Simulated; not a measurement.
## TiAl (Pm-3m): phonon inputs changed

Wanted: the effect of changed and faulty phonon settings on TiAl (Pm-3m).

Program: an electronic-structure code. Level of theory: DFT LDA, scalar-relativistic, plane waves, PAW. Results are calculated unless marked as measured.

Report form: the programs' logs are mostly left out.

The database entry behind the starting cell lists a temperature of 1381 K, so it need not match the best structure at ambient conditions.

**1. The structure**

It takes space group Pm-3m (No. 221, cubic). Conventional cell: a = 3.124 Å, b = 3.124 Å, c = 3.124 Å, α = 90.00°, β = 90.00°, γ = 90.00°. Ti has 8 Al at 2.71 Å nearest. Nearest to Al lie 8 Ti at 2.71 Å. Farther neighbours are not listed.

**2. Zone-centre response**

The cell comes from relaxations at this level that are not shown. The zone centre comes first: it holds the modes that light can see, as far as symmetry allows. No field response is asked, since the mesh shows no gap.

input.yaml

```yaml
crystal:
  lattice:
    - [3.1242198621, 0.0, 0.0]
    - [0.0, 3.1242198621, 0.0]
    - [0.0, 0.0, 3.1242198621]
  atoms:
    - { symbol: Ti, position: [0.5, 0.5, 0.5] }
    - { symbol: Al, position: [0.0, 0.0, 0.0] }
kpoints:
  mp_grid: { grid: [16, 16, 16] }
hamiltonian:
  xc: lda
scf:
  occupations: { method: methfessel_paxton, width: 0.2 }
output:
  eigenvalues: true
phonons:
  method: dfpt
```

Started as:

```
$ dft run input.yaml --threads 4 --pin off --max-ram 7168MiB --backend cpu --events-out ev --progress --plain --runs-dir out
```

The job ended after 9.2 s (4 threads of Arm Neoverse V2, shared host; peak memory 0.72 GiB; 33 s of CPU time).

Numbers from this step:

| Property | Result |
| --- | --- |
| volume per atom | 15.25 Å³ |
| gap on the k-mesh | 0 eV |
| sum-rule residual before enforcement | 9.26e-6 eV/Å² |
| point group | m-3m |
| highest optical mode at the zone centre (no LO-TO term) | 327.7 cm⁻¹ |
| lowest optical zone-centre mode | 327.7 cm⁻¹ |

Patterns of degenerate modes are one choice out of their space. The modes at Γ (shares of kinetic energy by element, %):

```tsv
mode	frequency (cm⁻¹)	symmetry	Ti %	Al %
1	0.0	acoustic	64	36
2	0.0	acoustic	64	36
3	0.0	acoustic	64	36
4	327.7	T1u	36	64
5	327.7	T1u	36	64
6	327.7	T1u	36	64
```

Displacements in mode 4 (327.7 cm⁻¹), the largest set to 1:
```
Ti1  0.00 -0.56  0.00
Al2  0.00  1.00  0.00
```

Before it was imposed, the acoustic sum rule was missed by 9.3e-6 eV/Å². Small misses are needed for a sound result but don't prove that mesh and cutoff are converged. The lowest optical mode is real, 328 cm⁻¹.

**3. Response at finite wavevector**

Stability and thermal properties need the whole zone. Linear response on a 4×4×4 q mesh gives force constants as far as a supercell of that size would.

input.yaml: that of step 2 with these lines changed.

```diff
@@ -18 +18,8 @@
   method: dfpt
+  qmesh: [4, 4, 4]
+  temperatures: { t_max: 1000, t_step: 50 }
+  qpath:
+    path:
+      - [[0.0, 0.0, 0.0], [0.0, 0.5, 0.0], [0.5, 0.5, 0.0], [0.0, 0.0, 0.0], [0.5, 0.5, 0.5], [0.0, 0.5, 0.0]]
+      - [[0.5, 0.5, 0.5], [0.5, 0.5, 0.0]]
+    npoints: 10
```

Wall time 4.7 min (4 threads); peak memory 2.2 GiB; 18 min of CPU time.

Numbers from this step:

```
sum-rule residual before enforcement                    : 4.71e-6 eV/Å²
lowest frequency on the path                            : -126.9 cm⁻¹
highest frequency on the path or at a solved wavevector : 352.6 cm⁻¹
lowest mode on the q mesh (acoustic modes at Γ apart)   : -126.9 cm⁻¹
```

Frequencies (cm⁻¹) solved at each irreducible wavevector; negative means imaginary. Frequencies by wavevector, by row:

```tsv
q in reciprocal lattice units	star	mode 1	mode 2	mode 3	mode 4	mode 5	mode 6
0 0 0	1	0	0	0	327.7	327.7	327.7
0 0 0.25	6	113.1	113.1	129.6	310.2	310.2	310.3
0 0 -0.5	3	209.1	209.1	216.6	265.5	268.5	268.5
0 0.25 0.25	12	-77.9	151.1	217.1	272.8	302.2	347.3
0 0.25 -0.5	12	69.5	108.5	211.8	276.5	329	331.8
0 -0.5 -0.5	3	-126.9	-126.9	215.6	288.6	350.1	350.1
0.25 0.25 0.25	8	105.3	105.3	187.7	305.1	321.3	321.3
0.25 0.25 -0.5	12	109.6	112.8	215.1	268.1	327.1	336
0.25 -0.5 -0.5	6	61.8	61.8	225.1	266.4	321	321
-0.5 -0.5 -0.5	1	195.4	195.4	195.4	244.6	244.6	244.6
```

Symmetry leaves 10 wavevectors to solve. The lowest mode among them, the acoustic zeros apart, lies at q = (0, -0.5, -0.5) and is imaginary, 126.9i cm⁻¹, so the energy falls along it.

**4. Test: finite displacements in the unit cell alone**

The change under test: finite displacements in the unit cell alone. Against the base run the input also has a cap on SCF iterations.

input.yaml, the sections that differ from step 3:

```yaml
scf:
  occupations: { method: methfessel_paxton, width: 0.2 }
  max_iter: 70
phonons:
  method: fd
# crystal, kpoints, hamiltonian, output: as in step 3
```

It took 0.02 s on 4 threads; peak memory 0.03 GiB.

The program refused the input before any cycle.

The program's message: “Error: invalid value for `phonons.supercell`: required by the finite-displacement method on a deck with neither qmesh nor qpoints — the diagonal repeat sets the real-space truncation of the force cons …”

The fault put into the input: finite displacements without a supercell.

**5. Test: listed wavevectors**

The change under test: listed wavevectors. Wavevectors can be solved one by one, with no interpolation.

input.yaml: that of step 4 with these lines changed.

```diff
@@ -14,3 +14,2 @@
   occupations: { method: methfessel_paxton, width: 0.2 }
-  max_iter: 70
 output:
@@ -18,2 +17,3 @@
 phonons:
-  method: fd
+  method: dfpt
+  qpoints: [[0.5, 0, 0], [0.5, 0.5, 0], [0.25, 0, 0]]
```

Run time: 68 s. Hardware: 4 threads; peak memory 1.4 GiB.

Frequencies (cm⁻¹) solved at each listed wavevector; negative means imaginary. Points related by symmetry give equal rows. Frequencies by wavevector, by row:

```tsv
q in reciprocal lattice units	mode 1	mode 2	mode 3	mode 4	mode 5	mode 6
0.5 0 0	209.1	209.1	216.6	265.5	268.5	268.5
0.5 0.5 0	-126.9	-126.9	215.6	288.6	350.1	350.1
0.25 0 0	113.1	113.1	129.6	310.2	310.2	310.3
```

Patterns of degenerate modes are one choice out of their space. The modes at Γ (shares of kinetic energy by element, %):

```tsv
mode	frequency (cm⁻¹)	symmetry	Ti %	Al %
1	0.0	acoustic	64	36
2	0.0	acoustic	64	36
3	0.0	acoustic	64	36
4	327.7	T1u	36	64
5	327.7	T1u	36	64
6	327.7	T1u	36	64
```

Solved one by one, the lowest modes are 209.1 cm⁻¹ at q = (0.5, 0, 0), -126.9 cm⁻¹ at q = (0.5, 0.5, 0) and 113.1 cm⁻¹ at q = (0.25, 0, 0).

**6. Test: Gaussian smearing 0.3 eV**

The change under test: Gaussian smearing 0.3 eV. Smearing changes how the states near the Fermi level or the gap screen a displacement. Against the base run the input also has a 2×2×2 q mesh.

input.yaml, the sections that differ from step 5:

```yaml
scf:
  occupations: { method: gaussian, width: 0.3 }
phonons:
  method: dfpt
  qmesh: [2, 2, 2]
  temperatures: { t_max: 1000, t_step: 50 }
  qpath:
    path:
      - [[0.0, 0.0, 0.0], [0.0, 0.5, 0.0], [0.5, 0.5, 0.0], [0.0, 0.0, 0.0], [0.5, 0.5, 0.5], [0.0, 0.5, 0.0]]
      - [[0.5, 0.5, 0.5], [0.5, 0.5, 0.0]]
    npoints: 10
# crystal, kpoints, hamiltonian, output: as in step 5
```

Wall time 48 s (4 threads); peak memory 0.97 GiB; 3 min of CPU time.

This step gave:

* sum-rule residual before enforcement: 3.13e-5 eV/Å²
* lowest frequency on the path: -121.9 cm⁻¹
* highest frequency on the path or at a solved wavevector: 355.5 cm⁻¹
* highest optical mode at the zone centre (no LO-TO term): 327.8 cm⁻¹
* lowest optical zone-centre mode: 327.8 cm⁻¹
* lowest mode on the q mesh (acoustic modes at Γ apart): -121.9 cm⁻¹

Frequencies (cm⁻¹) solved at each irreducible wavevector; negative means imaginary. Frequencies by wavevector, by row:

```tsv
q in reciprocal lattice units	star	mode 1	mode 2	mode 3	mode 4	mode 5	mode 6
0 0 0	1	0	0	0	327.8	327.8	327.8
0 0 -0.5	3	208.4	208.4	224.8	268	269.2	269.2
0 -0.5 -0.5	3	-121.9	-121.9	215.9	289.1	355.5	355.5
-0.5 -0.5 -0.5	1	202.6	202.6	202.6	255.2	255.2	255.2
```

Patterns of degenerate modes are one choice out of their space. Modes at Γ, with each element's share of the kinetic energy:

```tsv
mode	frequency (cm⁻¹)	symmetry	Ti %	Al %
1	0.0	acoustic	64	36
2	0.0	acoustic	64	36
3	0.0	acoustic	64	36
4	327.8	T1u	36	64
5	327.8	T1u	36	64
6	327.8	T1u	36	64
```

With Gaussian smearing 0.3 eV the modes at Γ move by up to 0.2 cm⁻¹.

**7. Test: coarser exchange-correlation grid**

The change under test: coarser exchange-correlation grid. A coarse grid for exchange and correlation breaks translation symmetry slightly, which shows in the acoustic modes. Against the base run the input also has a 2×2×2 q mesh.

input.yaml: that of step 6 with these lines changed.

```diff
@@ -13,3 +13,3 @@
 scf:
-  occupations: { method: gaussian, width: 0.3 }
+  occupations: { method: methfessel_paxton, width: 0.2 }
 output:
@@ -25 +25,3 @@
     npoints: 10
+basis:
+  xc_grid: 1
```

Wall time 46 s (4 threads); peak memory 0.97 GiB.

Numbers from this step:

| Quantity | Value |
| --- | --- |
| sum-rule residual before enforcement | 2.08e-4 eV/Å² |
| lowest frequency on the path | -126.9 cm⁻¹ |
| highest frequency on the path or at a solved wavevector | 350.1 cm⁻¹ |
| highest optical mode at the zone centre (no LO-TO term) | 327.7 cm⁻¹ |
| lowest optical zone-centre mode | 327.7 cm⁻¹ |
| lowest mode on the q mesh (acoustic modes at Γ apart) | -126.9 cm⁻¹ |

Frequencies (cm⁻¹) solved at each irreducible wavevector; negative means imaginary. Frequencies by wavevector, by row:

```tsv
q in reciprocal lattice units	star	mode 1	mode 2	mode 3	mode 4	mode 5	mode 6
0 0 0	1	0	0	0	327.7	327.7	327.7
0 0 -0.5	3	209.1	209.1	216.6	265.5	268.5	268.5
0 -0.5 -0.5	3	-126.9	-126.9	215.6	288.6	350.1	350.1
-0.5 -0.5 -0.5	1	195.4	195.4	195.4	244.6	244.6	244.6
```

Patterns of degenerate modes are one choice out of their space. Modes at Γ, with each element's share of the kinetic energy:

```tsv
mode	frequency (cm⁻¹)	symmetry	Ti %	Al %
1	0.0	acoustic	64	36
2	0.0	acoustic	64	36
3	0.0	acoustic	64	36
4	327.7	T1u	36	64
5	327.7	T1u	36	64
6	327.7	T1u	36	64
```

With coarser exchange-correlation grid the modes at Γ move by less than 0.1 cm⁻¹.

**8. Summary of results**

```json
{
 "highest optical mode at the zone centre (no LO-TO term), base": "328 cm⁻¹",
 "lowest optical zone-centre mode, base": "328 cm⁻¹",
 "highest optical mode at the zone centre (no LO-TO term), listed wavevectors": "328 cm⁻¹",
 "lowest optical zone-centre mode, listed wavevectors": "328 cm⁻¹",
 "highest optical mode at the zone centre (no LO-TO term), Gaussian smearing 0.3 eV": "328 cm⁻¹",
 "lowest optical zone-centre mode, Gaussian smearing 0.3 eV": "328 cm⁻¹",
 "highest optical mode at the zone centre (no LO-TO term), coarser exchange-correlation grid": "328 cm⁻¹",
 "lowest optical zone-centre mode, coarser exchange-correlation grid": "328 cm⁻¹"
}
```

**Reading.** With finite displacements in the unit cell alone the run was refused at the start: finite displacements without a supercell. Solved one by one, the lowest modes are 209.1 cm⁻¹ at q = (0.5, 0, 0), -126.9 cm⁻¹ at q = (0.5, 0.5, 0) and 113.1 cm⁻¹ at q = (0.25, 0, 0). With Gaussian smearing 0.3 eV the modes at Γ move by up to 0.2 cm⁻¹. With coarser exchange-correlation grid the modes at Γ move by less than 0.1 cm⁻¹. The base run itself has imaginary modes: it ran to its end, but the structure is not a minimum. With no gap, or one that is small against the smearing, the frequencies hang on the k mesh and the smearing, most of all near Kohn anomalies. The phonon runs are without spin polarisation, although the cell has an odd electron count. These are harmonic frequencies at zero temperature: anharmonic shifts, linewidths and thermal expansion are left out.

[Logs are printed without paths, hosts, clocks, repeated set-up lines and the standing remarks that a program may print on its own settings, such as how far it seeks lower states.]

[Hosts, paths, dates, database ids (printed as entryN), source tags and the programs' standing remarks are cut or masked in the printed files.]
